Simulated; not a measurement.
# NiTe2 (P-3m1): Migdal–Eliashberg transition temperature

Wanted: λ, ω_log and Tc of NiTe2 (P-3m1). The cell shown first is a relaxed one, from steps not shown here.

Calculated with an electronic-structure code; DFT PBEsol, scalar-relativistic, plane waves, PAW.

## 1. The cell after earlier relaxation steps

Symmetry: P-3m1, No. 164, trigonal system. The conventional cell has a = 3.836 Å, b = 3.836 Å, c = 5.133 Å, α = 90.00°, β = 90.00°, γ = 120.00°. Nearest to Ni lie 6 Te at 2.56 Å. Te has 3 Ni at 2.56 Å nearest. Farther neighbours and most contacts between anions are not listed.

Coordinates:

```cif
data_structure
_symmetry_space_group_name_H-M 'P-3m1'
_symmetry_Int_Tables_number 164
_cell_length_a 3.8360
_cell_length_b 3.8360
_cell_length_c 5.1332
_cell_angle_alpha 90.000
_cell_angle_beta 90.000
_cell_angle_gamma 120.000
_cell_volume 65.41
loop_
_atom_site_label
_atom_site_type_symbol
_atom_site_symmetry_multiplicity
_atom_site_Wyckoff_symbol
_atom_site_fract_x
_atom_site_fract_y
_atom_site_fract_z
_atom_site_occupancy
Ni1 Ni 1 a 0.00000 0.00000 0.00000 1
Te1 Te 2 d 0.33333 0.66667 0.25147 1
```

## 2. Electron–phonon run: q 3×3×2, k 6×6×4, scattering 12×12×8

The run that gives the couplings also evaluates McMillan's and Allen and Dynes's formulas and, where asked, the Eliashberg equations, over a range of μ*.

input.yaml

```yaml
crystal:
  lattice:
    - [3.8360011794, 0.0, 0.0]
    - [-1.9180005897, 3.3220744703, 0.0]
    - [0.0, 0.0, 5.1331936517]
  atoms:
    - { symbol: Ni, position: [0.0, 0.0, 0.0] }
    - { symbol: Te, position: [0.3333333333, 0.6666666667, 0.2514715731] }
    - { symbol: Te, position: [0.6666666667, 0.3333333333, 0.7485284269] }
kpoints:
  mp_grid: { grid: [6, 6, 4] }
hamiltonian:
  xc: pbesol
scf:
  occupations: { method: methfessel_paxton, width: 0.2 }
output:
  eigenvalues: true
phonons:
  method: dfpt
  qmesh: [3, 3, 2]
  temperatures: { t_max: 1000, t_step: 50 }
  qpath:
    path:
      - [[0.0, 0.0, 0.0], [0.5, 0.0, 0.0], [0.33333333, 0.33333333, 0.0], [0.0, 0.0, 0.0], [0.0, 0.0, 0.5], [0.5, 0.0, 0.5], [0.33333333, 0.33333333, 0.5], [0.0, 0.0, 0.5]]
      - [[0.5, 0.0, 0.5], [0.5, 0.0, 0.0]]
      - [[0.33333333, 0.33333333, 0.5], [0.33333333, 0.33333333, 0.0]]
    npoints: 10
  electrical_resistivity:
    mesh: [12, 12, 8]
    temperatures: [20.0, 50.0, 80.0, 100.0, 150.0, 200.0, 273.0, 300.0, 400.0, 500.0, 600.0, 800.0]
  superconductivity: { mesh: [12, 12, 8] }
```

Run with:

```sh
$ dft run input.yaml --threads 8 --pin off --max-ram 16384MiB --backend cpu --events-out ev --progress --plain --runs-dir out
```

Numbers of over 12 decimals in the logs are rounded to 6 here.

What it wrote:

```text
Warning: phonons: the dynamical matrix that this run interpolates holds no multipole term above the dipole-dipole one, and a site of this crystal is no centre of inversion, so its interpolated transverse optical and acoustic branches and sound speeds can stay off near Gamma, and the density of states and the thermodynamics with them. What a run solves at a wave vector of phonons.qpoints, Gamma apart, where the deck admits one, is free of this, and under fd what a larger phonons.supercell samples
Engine: dft, aarch64-unknown-linux-gnu
Pseudopotentials: kind: paw
Pseudopotential: Ni, paw, valence charge 18, recommended cutoff 420 eV (normal), Ni.paw
Pseudopotential: Te, paw, valence charge 16, recommended cutoff 420 eV (normal), Te.paw
Functional definition: PBEsol
  exchange = pbesol_x
  correlation = pbesol_c
Crystal: 3 atoms, lattice volume = 65.415 Å³
Basis set: ecut = 420 eV, 1277 PW (Γ), exchange–correlation on 54×54×72 points (8 copies of the dense FFT grid, shifted against one another)
Bands: 30, of which v1, the nominal top of the filled ones, is band 25 counted from 1 (24 counted from 0)
Symmetry: 12 space group operations
k-points: 24 of 144
Non-local potential: Ni, projectors of the file, l = 0: 3, l = 1: 2, l = 2: 3, l = 3: 1
Non-local potential: Te, projectors of the file, l = 0: 2, l = 1: 2, l = 2: 2, l = 3: 2
PAW form: soft (Blöchl's): semilocal exchange-correlation on the pseudo side does not see the compensation charge
PAW frozen core: Ni, regenerated for the run's functional, and the local potential with it (the file was generated under x = pbe(κ = 0.804, μ = 0.219515), c = pbe(β = 0.066725))
PAW frozen core: Te, regenerated for the run's functional, and the local potential with it (the file was generated under x = pbe(κ = 0.804, μ = 0.219515), c = pbe(β = 0.066725))
PAW one-centre angular grid: Ni, 590 points (default); XC on 64 Gauss nodes
PAW one-centre angular grid: Te, 590 points (default); XC on 64 Gauss nodes
Initial density: superposition of atomic densities (neutral atoms: chi_scale 0, normalization atom), corrected by the library's trained network
Initial wavefunctions: pseudopotential atomic-orbital guess
Functional: x = pbesol(κ = 0.804, μ = 0.123457), c = pbesol(β = 0.046)
SCF iter   1: F=—  HF=-19608.799959 eV  |F-HF|=—  |Δ(HF+E_count)|=         —  Δρ=1.55e-2  dr2=1.07e-1  ethr=1.77e-3  ⟨swp⟩=5.8  Hψ=2884  notcnv=0
preconditioner: auto → LDOS  [metal: Δε(μ)=0.124 eV  Ē_g=8.350 eV  σ=0.200 eV  W_gap=0.46  n_scr=22 (ndim 8)  ℏωp=21.5 eV  f_vac=0.011  D(μ)=1.49/eV (n_scr^D=8)  β→1.0]
SCF iter   2: F=—  HF=-19608.801534 eV  |F-HF|=—  |Δ(HF+E_count)|=   1.57e-3  S|Δr|=    0.00e0  Δρ=1.42e-2  dr2=7.28e-2  ethr=2.14e-4  ⟨swp⟩=2.1  Hψ=1546  notcnv=0
preconditioner: auto → Kerker (q_TF=auto, 2.609 Å⁻¹)  [metal: Δε(μ)=0.119 eV  Ē_g=8.399 eV  σ=0.200 eV  W_gap=0.43  n_scr=22 (ndim 8)  ℏωp=21.5 eV  f_vac=0.008  D(μ)=1.36/eV (n_scr^D=8)  β→0.5]
SCF iter   3: F=—  HF=-19608.789240 eV  |F-HF|=—  |Δ(HF+E_count)|=   1.23e-2  S|Δr|=    0.00e0  Δρ=1.12e-3  dr2=1.62e-3  ethr=1.46e-4  ⟨swp⟩=2.0  Hψ=922  notcnv=0
SCF iter   4: F=—  HF=-19608.789106 eV  |F-HF|=—  |Δ(HF+E_count)|=   1.33e-4  S|Δr|=    0.00e0  Δρ=2.61e-4  dr2=1.59e-4  ethr=3.25e-6  ⟨swp⟩=2.3  Hψ=1039  notcnv=0
SCF iter   5: F=—  HF=-19608.789086 eV  |F-HF|=—  |Δ(HF+E_count)|=   2.07e-5  S|Δr|=    0.00e0  Δρ=1.36e-4  dr2=1.31e-5  ethr=3.18e-7  ⟨swp⟩=2.0  Hψ=890  notcnv=0
SCF iter   6: F=—  HF=-19608.789086 eV  |F-HF|=—  |Δ(HF+E_count)|=   1.38e-7  S|Δr|=    0.00e0  Δρ=3.21e-5  dr2=1.42e-6  ethr=2.61e-8  ⟨swp⟩=2.0  Hψ=910  notcnv=0
SCF iter   7: F=—  HF=-19608.789088 eV  |F-HF|=—  |Δ(HF+E_count)|=   1.95e-6  S|Δr|=    0.00e0  Δρ=7.84e-6  dr2=6.90e-8  ethr=2.84e-9  ⟨swp⟩=2.0  Hψ=965  notcnv=0
SCF iter   8: F=—  HF=-19608.789088 eV  |F-HF|=—  |Δ(HF+E_count)|=   7.90e-9  S|Δr|=    0.00e0  Δρ=5.44e-6  dr2=2.55e-8  ethr=1.38e-10  ⟨swp⟩=2.0  Hψ=1239  notcnv=0
SCF iter   9: F=—  HF=-19608.789088 eV  |F-HF|=—  |Δ(HF+E_count)|=   2.07e-9  S|Δr|=    0.00e0  Δρ=1.85e-6  dr2=2.94e-9  ethr=5.11e-11  ⟨swp⟩=2.3  Hψ=1023  notcnv=0
SCF iter  10: F=—  HF=-19608.789088 eV  |F-HF|=—  |Δ(HF+E_count)|=  2.58e-10  S|Δr|=    0.00e0  Δρ=5.14e-7  dr2=2.52e-10  ethr=5.88e-12  ⟨swp⟩=2.2  Hψ=996  notcnv=0
[...]
SCF 1 converged in 11 iterations: F = -19608.789088 eV  dr2 = 6.48e-12
  greatest PAW one-centre occupation: 1.001 electrons in one spin orbital (limit 2), on the Ni atom at site 0 (counted from 0), in its partial waves of l = 1
Initial density: read from a saved state, or passed on in memory by an earlier SCF of this step, an earlier step, the calling program or the single point that the run made first
[...]
eigensolver tolerance schedule: the retry pair's looser diagonalisation over-reported the residual by 242539.90 of it (diagonalisation noise at an unbounded share of the residual, at the tolerance the schedule requests for it); recorded, not acted on — ethr = c·dr2/N_el stays at c = 1.0e-1
preconditioner: auto → Kerker (q_TF=auto, 2.609 Å⁻¹)  [metal: Δε(μ)=0.119 eV  Ē_g=8.380 eV  σ=0.200 eV  W_gap=0.43  n_scr=22 (ndim 8)  ℏωp=21.5 eV  f_vac=0.008  D(μ)=1.37/eV (n_scr^D=8)]
[...]
SCF 2 converged in 4 iterations: F = -19608.789088 eV  dr2 = 3.43e-12
phonons: the bands overlap, so this run is a metal and interpolates without the dipole-dipole term. If the crystal is really an insulator or semiconductor, its LO-TO splitting is missing
NSCF: frozen V_eff on 24 k-points
WARN: eigensolver did not converge (k=8): 1 band(s) unlocked after 20 sweeps at ethr=1.58e-12 eV (storage-precision floor; scheduled 1.00e-12 eV) (lowest unlocked band 29, counted from 0; max residual 5.49e-6 eV among the unlocked bands, 5.49e-6 eV over every band; other slots of this pass that fall short are told together in one closing line; warning suppressed until the next SCF loop or pass starts)
NSCF: frozen V_eff on 47 k-points
DFPT response loops at q = (0, 0, 0) (fractional): preconditioner auto → Kerker (q_TF=auto, 2.609 Å⁻¹) (partly filled bands, converged f_vac=0.008); β = 1.00, the filter's whole step (`scf.mixing.beta` (0.50) is not read by the response loops under this deck's `scf.mixing.preconditioner`; to damp them name `kerker` or `kerker_dos`, under which they read `scf.mixing.beta`, and type it under 1.00, their step now; both keys bind the ground state too); Broyden in place of MSR1
NSCF: frozen V_eff on 94 k-points
DFPT response loops at q = (0, 0, -0.5) (fractional): mixed as the last ones told, above
NSCF: frozen V_eff on 168 k-points
[...]
mean free path at 20 K (of a tensor a third of its trace): 1816 nm by what each carries, 1394 by the Fermi surface alone
  Hall coefficient in a weak field at 20 K (a third of the trace): -1.195e-10 m³/C (how far it moves between the two finest meshes is not known); by each state's relaxation time: -1.159e-10 m³/C; by a constant relaxation time: 1.096e-11 m³/C
  mean free path at 50 K (of a tensor a third of its trace): 105 nm by what each carries, 85.4 by the Fermi surface alone
  Hall coefficient in a weak field at 50 K (a third of the trace): -3.027e-11 m³/C (how far it moves between the two finest meshes is not known); by each state's relaxation time: -2.505e-11 m³/C; by a constant relaxation time: 1.115e-11 m³/C
  mean free path at 80 K (of a tensor a third of its trace): 41.2 nm by what each carries, 35.3 by the Fermi surface alone
  Hall coefficient in a weak field at 80 K (a third of the trace): -2.513e-11 m³/C (how far it moves between the two finest meshes is not known); by each state's relaxation time: -1.795e-11 m³/C; by a constant relaxation time: 1.112e-11 m³/C
  mean free path at 100 K (of a tensor a third of its trace): 29.0 nm by what each carries, 25.2 by the Fermi surface alone
  Hall coefficient in a weak field at 100 K (a third of the trace): -2.463e-11 m³/C (how far it moves between the two finest meshes is not known); by each state's relaxation time: -1.727e-11 m³/C; by a constant relaxation time: 1.103e-11 m³/C
  mean free path at 150 K (of a tensor a third of its trace): 16.8 nm by what each carries, 14.9 by the Fermi surface alone
  Hall coefficient in a weak field at 150 K (a third of the trace): -2.510e-11 m³/C (how far it moves between the two finest meshes is not known); by each state's relaxation time: -1.777e-11 m³/C; by a constant relaxation time: 1.059e-11 m³/C
  mean free path at 200 K (of a tensor a third of its trace): 12.0 nm by what each carries, 10.7 by the Fermi surface alone
  Hall coefficient in a weak field at 200 K (a third of the trace): -2.593e-11 m³/C (how far it moves between the two finest meshes is not known); by each state's relaxation time: -1.862e-11 m³/C; by a constant relaxation time: 1.001e-11 m³/C
  mean free path at 273 K (of a tensor a third of its trace): 8.55 nm by what each carries, 7.60 by the Fermi surface alone
  Hall coefficient in a weak field at 273 K (a third of the trace): -2.700e-11 m³/C (how far it moves between the two finest meshes is not known); by each state's relaxation time: -1.970e-11 m³/C; by a constant relaxation time: 9.176e-12 m³/C
  mean free path at 300 K (of a tensor a third of its trace): 7.74 nm by what each carries, 6.88 by the Fermi surface alone
  Hall coefficient in a weak field at 300 K (a third of the trace): -2.732e-11 m³/C (how far it moves between the two finest meshes is not known); by each state's relaxation time: -2.003e-11 m³/C; by a constant relaxation time: 8.911e-12 m³/C
  mean free path at 400 K (of a tensor a third of its trace): 5.76 nm by what each carries, 5.12 by the Fermi surface alone
  Hall coefficient in a weak field at 400 K (a third of the trace): -2.807e-11 m³/C (how far it moves between the two finest meshes is not known); by each state's relaxation time: -2.083e-11 m³/C; by a constant relaxation time: 8.225e-12 m³/C
  mean free path at 500 K (of a tensor a third of its trace): 4.61 nm by what each carries, 4.09 by the Fermi surface alone
  Hall coefficient in a weak field at 500 K (a third of the trace): -2.819e-11 m³/C (how far it moves between the two finest meshes is not known); by each state's relaxation time: -2.108e-11 m³/C; by a constant relaxation time: 8.062e-12 m³/C
  mean free path at 600 K (of a tensor a third of its trace): 3.85 nm by what each carries, 3.41 by the Fermi surface alone
  Hall coefficient in a weak field at 600 K (a third of the trace): -2.770e-11 m³/C (how far it moves between the two finest meshes is not known); by each state's relaxation time: -2.078e-11 m³/C; by a constant relaxation time: 8.444e-12 m³/C
  mean free path at 800 K (of a tensor a third of its trace): 2.91 nm by what each carries, 2.57 by the Fermi surface alone
  Hall coefficient in a weak field at 800 K (a third of the trace): -2.512e-11 m³/C (how far it moves between the two finest meshes is not known); by each state's relaxation time: -1.873e-11 m³/C; by a constant relaxation time: 1.074e-11 m³/C
  the resistivity times a path that all electrons share, by the Fermi surface of the deck's mesh alone (a third of the trace): 1.222e-15 Ω·m²
  not converged in the mesh (λ; λ_tr; the resistivity at 20 K by 38.90 %; the resistivity at 50 K by 35.29 %; the resistivity at 80 K by 34.26 %; the resistivity at 100 K by 33.78 %; the resistivity at 150 K by 33.14 %; the resistivity at 200 K by 32.74 %; the resistivity at 273 K by 32.01 %; the resistivity at 300 K by 31.70 %; the resistivity at 400 K by 30.39 %; the resistivity at 500 K by 29.01 %; the resistivity [...]
  vibrations of 18 cells: unjudged by the run; compare a larger repeat
  the changes of the potential over all sites missed a rigid shift's by 0.00 % (the site terms' by 0.03 %)
  at the force constants' own smearing the fine mesh and the k-points of their solves give squared frequencies that differ by 26.1 % of the larger at the most, at (0, 0, 0)
--- Superconductivity: potentials and phonons of a 3×3×2 supercell ---
           mesh         λ    ħω_log (meV)  μ* declared at (meV)
        12×12×8    0.4473          11.377               13.855
          6×6×4    0.3648          11.605               14.068
  λ by the species' shares of the modes' patterns: Ni 0.0739, Te 0.3734
  with the Fermi level up to 28.1 meV (the hardest mode) off, states and modes as they are: density of states 0.7993 to 0.8301 /eV of one spin and cell, λ 0.4422 to 0.4613
  transition temperature on the deck's mesh (K), isotropic and anisotropic, restricted to the Fermi surface (FSR) and over the full bandwidth (FBW), and the last with the density of states resolved in a narrower window:
        μ*   McMillan   Allen–Dynes      iso. FSR      iso. FBW    aniso. FSR    aniso. FBW  narrow window
      0.08      1.404         1.433         1.304         1.303         1.537         1.539          1.539
      0.10      0.990         1.009         0.893         0.893         1.107         1.109          1.109
      0.12      0.658         0.669         0.578         0.578         0.767         0.769          0.768
      0.13      0.521         0.530         0.453         0.454         0.628         0.630          0.629
      0.14      0.404         0.411         0.348         0.349         0.508         0.509          0.509
      0.16      0.224         0.227         0.191         0.192         0.320         0.321          0.320
      0.20      0.043         0.044    none_found    none_found         0.105         0.106          0.105
  none_found: no transition down to 0.1 K
  isotope coefficients −∂ln Tc/∂ln M under μ* = 0.13, the force constants as they are, of the isotropic transitions restricted to the Fermi surface and over the full bandwidth: Ni 0.002 and 0.002, Te 0.284 and 0.284
  gaps at the Fermi level over the full bandwidth under μ* = 0.1, 0.277 K: 0.065 to 0.253 meV
  gaps at the Fermi level over the full bandwidth under μ* = 0.13, 0.157 K: 0.027 to 0.149 meV
  gaps at the Fermi level over the full bandwidth under μ* = 0.16, 0.080 K: 0.008 to 0.078 meV
  not converged in the mesh (λ, the transition temperature): between neighbouring meshes, the two finest first, λ moves by 18.44 % and the anisotropic transition temperature over the full bandwidth at μ* = 0.13 by 71.52 %; converged means that the two finest part by at most 2.00 % and 5.00 %
  vibrations of 18 cells: unjudged by the run; compare a larger repeat
  the changes of the potential over all sites missed a rigid shift's by 0.00 % (the site terms' by 0.03 %)
  at the force constants' own smearing the fine mesh and the k-points of their solves give squared frequencies that differ by 26.1 % of the larger at the most, at (0, 0, 0)
[key lines of the parts left out:]
SCF converged after 11 iterations
Free energy (F): -19608.789088 eV
Fermi energy:    12.994748 eV
```

It took 5.5 min on 8 threads of Arm Neoverse V1, shared host; peak memory 4.2 GiB.

The column dr2 measures how far the density is from self-consistency, as an energy; F and HF (Harris–Foulkes) agree once it is small.

This run has no spin polarisation, although Ni can carry a moment.

This step gave:

```
volume per atom                                                                : 21.80 Å³
metallic on mesh                                                               : yes
gap on the k-mesh                                                              : 0 eV
zero point energy                                                              : 0.07606 eV/cell
share of imaginary modes in the plain interpolation between solved wavevectors : 0
highest frequency, solved or plainly interpolated                              : 227.4 cm⁻¹
Debye temperature (second moment)                                              : 277 K
resistivity at 300 K                                                           : 17.75 μΩ cm, mean of the axes
coupling constant λ                                                            : 0.4473
density of states at the Fermi level                                           : 0.8089 states/eV a spin and cell
log mean phonon energy ħω_log                                                  : 11.38 meV
transport coupling constant λ_tr                                               : 0.4633, 0.4633, 0.4621 (xx, yy, zz)
Drude plasma energy                                                            : 5.402, 5.402, 5.504 eV (xx, yy, zz)
resistivity times mean free path                                               : 12.64, 12.64, 11.39 × 10⁻¹⁶ Ω m² (xx, yy, zz)
second-moment phonon energy ħω₂                                                : 13.86 meV
```

An empty cell: under 1 mK by a formula, or no transition down to the floor of the Eliashberg search. Transition temperatures:

```
  μ*  McMillan Tc (K)  Allen–Dynes Tc (K)  isotropic Fermi-surface Tc (K)  isotropic full bandwidth Tc (K)  anisotropic Fermi-surface Tc (K)  anisotropic full bandwidth Tc (K)  anisotropic narrow window Tc (K)
0.08              1.4                1.43                             1.3                              1.3                              1.54                               1.54                              1.54
 0.1             0.99                1.01                           0.893                            0.893                              1.11                               1.11                              1.11
0.12            0.658               0.669                           0.578                            0.578                             0.767                              0.769                             0.768
0.13            0.521                0.53                           0.453                            0.454                             0.628                               0.63                             0.629
0.14            0.404               0.411                           0.348                            0.349                             0.508                              0.509                             0.509
0.16            0.224               0.227                           0.191                            0.192                              0.32                              0.321                              0.32
 0.2            0.043              0.0436                               -                                -                             0.105                              0.106                             0.105
```

(Part 1 of 2 ends here.)

[Logs are printed without paths, hosts, clocks, repeated set-up lines and the standing remarks that a program may print on its own settings, such as how far it seeks lower states.]

[Hosts, paths, dates, database ids (printed as entryN), source tags and the programs' standing remarks are cut or masked in the printed files.]
